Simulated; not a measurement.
## EuMn2Ge2: parallel and opposed starts

Does EuMn2Ge2 prefer parallel or opposed moments?

Method: LDA with U = 6 eV on Eu f; plane-wave spin-polarised DFT, collinear, default PAW files, self-consistent single point.

Most raw output is cut from this account.

**1. Starting point**

The structure is tetragonal, space group I4/mmm (No. 139). The conventional cell has a = 3.919 Å, b = 3.919 Å, c = 10.153 Å, α = 90.00°, β = 90.00°, γ = 90.00°. Nearest to Eu lie 8 Ge at 3.05 Å and 8 Mn at 3.21 Å. Nearest to Mn lie 4 Ge at 2.33 Å and 4 Mn at 2.77 Å and 4 Eu at 3.21 Å. Nearest to Ge lie 4 Mn at 2.33 Å and 1 Ge at 2.54 Å and 4 Eu at 3.05 Å. Farther neighbours are not listed.

**2. Start 1: ferro +++**

A self-consistent run from these starting moments shows which magnetic state they lead to.

All moments start parallel, the simplest order.

The input, input.yaml:

```yaml
crystal:
  lattice:
    - [-1.959664, 1.959664, 5.076672]
    - [1.959664, -1.959664, 5.076672]
    - [1.959664, 1.959664, -5.076672]
  atoms:
    - { symbol: Eu, position: [0.0, 0.0, 0.0], spin: 7.0 }
    - { symbol: Mn, position: [0.75, 0.25, 0.5], spin: 3.5 }
    - { symbol: Mn, position: [0.25, 0.75, 0.5], spin: 3.5 }
    - { symbol: Ge, position: [0.37502, 0.37502, 0.0] }
    - { symbol: Ge, position: [0.62498, 0.62498, 0.0] }
magnetization:
  spin_polarized: true
kpoints:
  mp_grid: { grid: [16, 16, 16] }
hamiltonian:
  xc: lda
  hubbard:
    sites: [{ species: Eu, l: f, u_eff: 6.0 }]
    projectors: ortho-atomic
scf:
  occupations: { method: fermi_dirac, width: 0.05 }
  lower_state_search: "off"
checkpoint:
  write: ground.run
  compress: false
  write_wavefunctions: false
  write_every: 100000
```

On the command line:

```sh
dft run input.yaml --threads 4 --pin off --max-ram 8192MiB --backend cpu --events-out ev --progress --plain --runs-dir out
```

Wall time 1.8 min (4 threads of Arm Neoverse V1, shared host); peak memory 2.3 GiB; 6.9 min of CPU time.

Site moment by atom:

| atom | site moment (μB) |
| --- | --- |
| Eu1 | 6.79 |
| Mn2 | 1.64 |
| Mn3 | 1.64 |
| Ge4 | -0.06 |
| Ge5 | -0.06 |

The run ends ferromagnetic, with moments up to 6.79 μB.

**3. Run 2 (ferri ++−)**

Opposed moments come next; the k mesh has the same density, so that energies compare.

Changes to input.yaml since step 2:

```diff
@@ -8,3 +8,3 @@
     - { symbol: Mn, position: [0.75, 0.25, 0.5], spin: 3.5 }
-    - { symbol: Mn, position: [0.25, 0.75, 0.5], spin: 3.5 }
+    - { symbol: Mn, position: [0.25, 0.75, 0.5], spin: -3.5 }
     - { symbol: Ge, position: [0.37502, 0.37502, 0.0] }
@@ -28 +28,6 @@
   write_every: 100000
+output:
+  write_density: true
+  write_potential: true
+  elf: true
+  volumetric_format: npy
```

Elapsed: 5.5 min, on 4 threads; peak memory 2.5 GiB.

Site moment by atom:

| atom | site moment (μB) |
| --- | --- |
| Eu1 | 6.82 |
| Mn2 | 1.84 |
| Mn3 | -2.09 |
| Ge4 | -0.01 |
| Ge5 | -0.01 |

The run ends ferrimagnetic, with moments up to 6.82 μB, 2.57 meV an atom above the first run in free energy.

Spin density in the ac plane of the conventional cell at fractional y = 0.000, with atoms of Eu and Mn and Ge within 0.2 Å of it.

Ten even steps from '_' (-4 e/Å³) to '@' (14 e/Å³), each cell a mean:
```
##==::::::::::::::::::::--**
::::::::::::::::::::::::::::
::::::::::::::::::::::::::::
::::::::::::::::::::::::::::
::::::::::::::::::::::::::::
::::::::::::------::::::::::
::::::::::::----::::::::::::
::::::::::::::::::::::::::::
::::::::::::::::::::::::::::
::::::::::::::::::::::::::::
::::::::::::::::::::::::::::
::::::::::::::::::::::::::::
::::::::::::::::::::::::::::
::::::::::::::::::::::::::::
::::::::::::::::::::::::::::
::::::::::::::::::::::::::::
::::::::............::::::::
::::::::....______....::::::
::::::::....____......::::::
::::::::::..........::::::::
::::::::::::::::::::::::::::
::::::::::::::::::::::::::::
----::::::::::::::::::::::--
@@**--::::::::::::::::::==%%
```
Columns run along a (3.9 Å), rows up along c (10.2 Å), edges of the conventional cell, whose origin can differ from the input's. Atoms in or near the plane, at fractional coordinates: Eu at (0.00, 0.00), Mn at (0.50, 0.75), Mn at (0.50, 0.25), Ge at (0.00, 0.38), Ge at (0.00, 0.62).

Valence density in the ac plane of the conventional cell at fractional y = 0.000, with atoms of Eu and Mn and Ge within 0.2 Å of it. It is the smooth field of the valence electrons, not physical close to the nuclei.

Ten steps, logarithmic in the rise over the least value, from '_' (0 e/Å³) to '@' (38 e/Å³), each cell a mean:
```
##**==::..__________..--++**
====::..______________::--==
....______________________..
__________........__________
________..--++**++::..______
______..--**%%%%##++..______
........::++##%%**==........
++==::....::--==--::....::==
@@##==......______....::++@@
%%**--..____________..::==##
--::..________________....::
....____________________....
......__________________....
++--::..______________..::==
@@##==....__________..::++@@
%%**--................::==##
--::....::--++**++--....::::
........--**%%%%##++::......
________::++##%%**==..______
________..::--==--..________
____________________________
::::..________________....::
++++--::____________..::==++
##**++--..__________..--++##
```
Columns run along a (3.9 Å), rows up along c (10.2 Å), edges of the conventional cell, whose origin can differ from the input's. Atoms in or near the plane, at fractional coordinates: Eu at (0.00, 0.00), Mn at (0.50, 0.75), Mn at (0.50, 0.25), Ge at (0.00, 0.38), Ge at (0.00, 0.62).

ELF in the ac plane of the conventional cell at fractional y = 0.000, with atoms of Eu and Mn and Ge within 0.2 Å of it. It is the smooth field of the valence electrons, not physical close to the nuclei.

Ten even steps from '_' (0.04) to '@' (0.84), each cell a mean:
```
==##%%##::__________==%%%%++
%%%%**--....::::..__..++##%%
----......::::::::......::--
__..........::::::........__
::::::....--++**++::....::::
====--..::**@@@@%%==..::--==
======::::++%%@@##==::--====
..::====--::====----====--::
____--++++==::::--==++==..__
__..--++**++----==++++==::__
----==++==--::..::==++++==--
****++==--..____..::==++++**
++++++++--::......::==++++++
..::==++++==--::--++++==--::
____::++**++----==++**==..__
__..--++==--::::::--++==::__
----====::--++**++----====--
====--::::**@@@@%%==..--====
----::..::++%%@@##==..::----
....::....::--==--::....::..
..........::::::::..........
**++--......::--::....::==++
##%%%%++..__......__::**%%%%
..**@@##::________..==%%%%--
```
Columns run along a (3.9 Å), rows up along c (10.2 Å), edges of the conventional cell, whose origin can differ from the input's. Atoms in or near the plane, at fractional coordinates: Eu at (0.00, 0.00), Mn at (0.50, 0.75), Mn at (0.50, 0.25), Ge at (0.00, 0.38), Ge at (0.00, 0.62).

**4. Order 3, typed as antiferro q=(0,1/2,0) +−+−−+**

Wavevectors q are in fractions of the reciprocal vectors of the first cell as typed.

This order needs a doubled cell of 10 atoms.

input.yaml, the sections that differ from step 3:

```yaml
crystal:
  lattice:
    - [-1.959664, 1.959664, 5.076672]
    - [3.919328, -3.919328, 10.153344]
    - [1.959664, 1.959664, -5.076672]
  atoms:
    - { symbol: Eu, position: [0.0, 0.0, 0.0], spin: 7.0 }
    - { symbol: Eu, position: [0.0, 0.5, 0.0], spin: -7.0 }
    - { symbol: Mn, position: [0.75, 0.125, 0.5], spin: 3.5 }
    - { symbol: Mn, position: [0.75, 0.625, 0.5], spin: -3.5 }
    - { symbol: Mn, position: [0.25, 0.375, 0.5], spin: -3.5 }
    - { symbol: Mn, position: [0.25, 0.875, 0.5], spin: 3.5 }
    - { symbol: Ge, position: [0.37502, 0.18751, 0.0] }
    - { symbol: Ge, position: [0.37502, 0.68751, 0.0] }
    - { symbol: Ge, position: [0.62498, 0.31249, 0.0] }
    - { symbol: Ge, position: [0.62498, 0.81249, 0.0] }
kpoints:
  mp_grid: { grid: [16, 8, 16] }
# magnetization, hamiltonian, scf, checkpoint: as in step 3
# output: removed
```

The job ended after 16 s (4 threads; peak memory 3.2 GiB).

The program refused the input before any cycle.

The program's message: “Error: memory limit exceeded: the `cold-start seed` phase needs 8.72 GiB against the run's memory maximum of 8.00 GiB; largest carriers: wavefunctions 5.39 GiB, hubbard atomic tables 2.77 GiB, unmodel …”

The program's reason: memory limit exceeded: the `cold-start seed` phase needs 8.72 GiB against the run's memory maximum of 8.00 GiB.

**5. Order 4, typed as antiferro q=(0,0,1/2) +−+−+−**

This order needs a doubled cell of 10 atoms.

input.yaml, the sections that differ from step 4:

```yaml
crystal:
  lattice:
    - [-1.959664, 1.959664, 5.076672]
    - [1.959664, -1.959664, 5.076672]
    - [3.919328, 3.919328, -10.153344]
  atoms:
    - { symbol: Eu, position: [0.0, 0.0, 0.0], spin: 7.0 }
    - { symbol: Eu, position: [0.0, 0.0, 0.5], spin: -7.0 }
    - { symbol: Mn, position: [0.75, 0.25, 0.25], spin: 3.5 }
    - { symbol: Mn, position: [0.75, 0.25, 0.75], spin: -3.5 }
    - { symbol: Mn, position: [0.25, 0.75, 0.25], spin: 3.5 }
    - { symbol: Mn, position: [0.25, 0.75, 0.75], spin: -3.5 }
    - { symbol: Ge, position: [0.37502, 0.37502, 0.0] }
    - { symbol: Ge, position: [0.37502, 0.37502, 0.5] }
    - { symbol: Ge, position: [0.62498, 0.62498, 0.0] }
    - { symbol: Ge, position: [0.62498, 0.62498, 0.5] }
kpoints:
  mp_grid: { grid: [16, 16, 8] }
# magnetization, hamiltonian, scf, checkpoint: as in step 4
```

It took 6.5 min on 4 threads; peak memory 6.2 GiB.

Residual by cycle:

cycle, log10 residual and a bar from the least value:
```
        1        0.8 ##############################
        3        0.0 #########################
        4        0.0 #########################
        6       -1.6 ###############
        7       -1.4 ################
        9       -2.3 ###########
       10       -2.1 ############
       12       -3.4 ####
       13       -3.2 ######
       15       -0.9 ####################
       16       -3.1 ######
       18       -4.1
```

The run was cut off at its time limit.

After 18 cycles the residual stands at 8.0e-5.

**6. Run 5 (antiferro q=(0,0,1/2) +−+−−+)**

The cell is doubled to 10 atoms to hold this order.

Changes to input.yaml since step 5:

```diff
@@ -10,4 +10,4 @@
     - { symbol: Mn, position: [0.75, 0.25, 0.75], spin: -3.5 }
-    - { symbol: Mn, position: [0.25, 0.75, 0.25], spin: 3.5 }
-    - { symbol: Mn, position: [0.25, 0.75, 0.75], spin: -3.5 }
+    - { symbol: Mn, position: [0.25, 0.75, 0.25], spin: -3.5 }
+    - { symbol: Mn, position: [0.25, 0.75, 0.75], spin: 3.5 }
     - { symbol: Ge, position: [0.37502, 0.37502, 0.0] }
```

It took 16 s on 4 threads; peak memory 3.3 GiB.

The program refused the input before any cycle.

The program's message: “Error: memory limit exceeded: the `cold-start seed` phase needs 9.20 GiB against the run's memory maximum of 8.00 GiB; largest carriers: wavefunctions 5.70 GiB, hubbard atomic tables 2.93 GiB, unmodel …”

The program's reason: memory limit exceeded: the `cold-start seed` phase needs 9.20 GiB against the run's memory maximum of 8.00 GiB.

**7. The states side by side**

Lowest of the starts tried; no proof of the ground state. Ranking, by row:

| typed order | final state | order kept | energy over the lowest (meV an atom) | energy (meV a magnetic atom) | largest moment (μB) | net moment (μB a cell) | atoms |
| --- | --- | --- | --- | --- | --- | --- | --- |
| ferro +++ | ferromagnetic | yes | 0 | 0 | 6.786 | 10.36 | 5 |
| ferri ++- | ferrimagnetic | yes | 2.569 | 4.281 | 6.822 | 6.795 | 5 |

**8. Outcome**

```yaml
lowest_state_found: ferromagnetic (typed ferro +++)
largest_site_moment_in_that_state: 6.79 μB
net_moment_a_cell_in_that_state: 10.4 μB
next_state: ferrimagnetic, 4.28 meV a magnetic atom higher
```

In words: Of the runs that finished, the ferromagnetic state from the start «ferro +++» lies lowest, with moments up to 6.79 μB, 4.3 meV a magnetic atom below the next, a ferrimagnetic state. Not in the ranking, since the run did not finish: «antiferro q=(0,1/2,0) +−+−−+», «antiferro q=(0,0,1/2) +−+−+−» and «antiferro q=(0,0,1/2) +−+−−+». These are free energies at a smearing of 0.05 eV; extrapolated to zero width the step to the next state is 5.54 meV a magnetic atom.

To bear in mind: Only free energies at a smearing of 0.05 eV are compared; with states at the Fermi level the differences shift at zero width. Only 2 distinct end states were reached, which is no proof of the ground state: further patterns and wavevectors are not in the ranking. The cell is a computed entry of a database, at its computed volume; whether it is the phase that this substance takes at low temperature was not checked, so the results belong to this structure alone. The program's own search for lower states was off in the run that this rests on. The 4f shell is half filled, so it carries no orbital moment to first order.

[Logs and program files are shortened in this print: banners, set-up blocks, solver, clock and traceback lines can be left out without a mark of their own.]

[Logs are printed without paths, hosts, clocks, repeated set-up lines and the standing remarks that a program may print on its own settings, such as how far it seeks lower states.]

[Hosts, paths, dates, database ids (printed as entryN), source tags and the programs' standing remarks are cut or masked in the printed files.]

[Where a cell is said to come from a database of computed structures, the database is the Materials Project.]
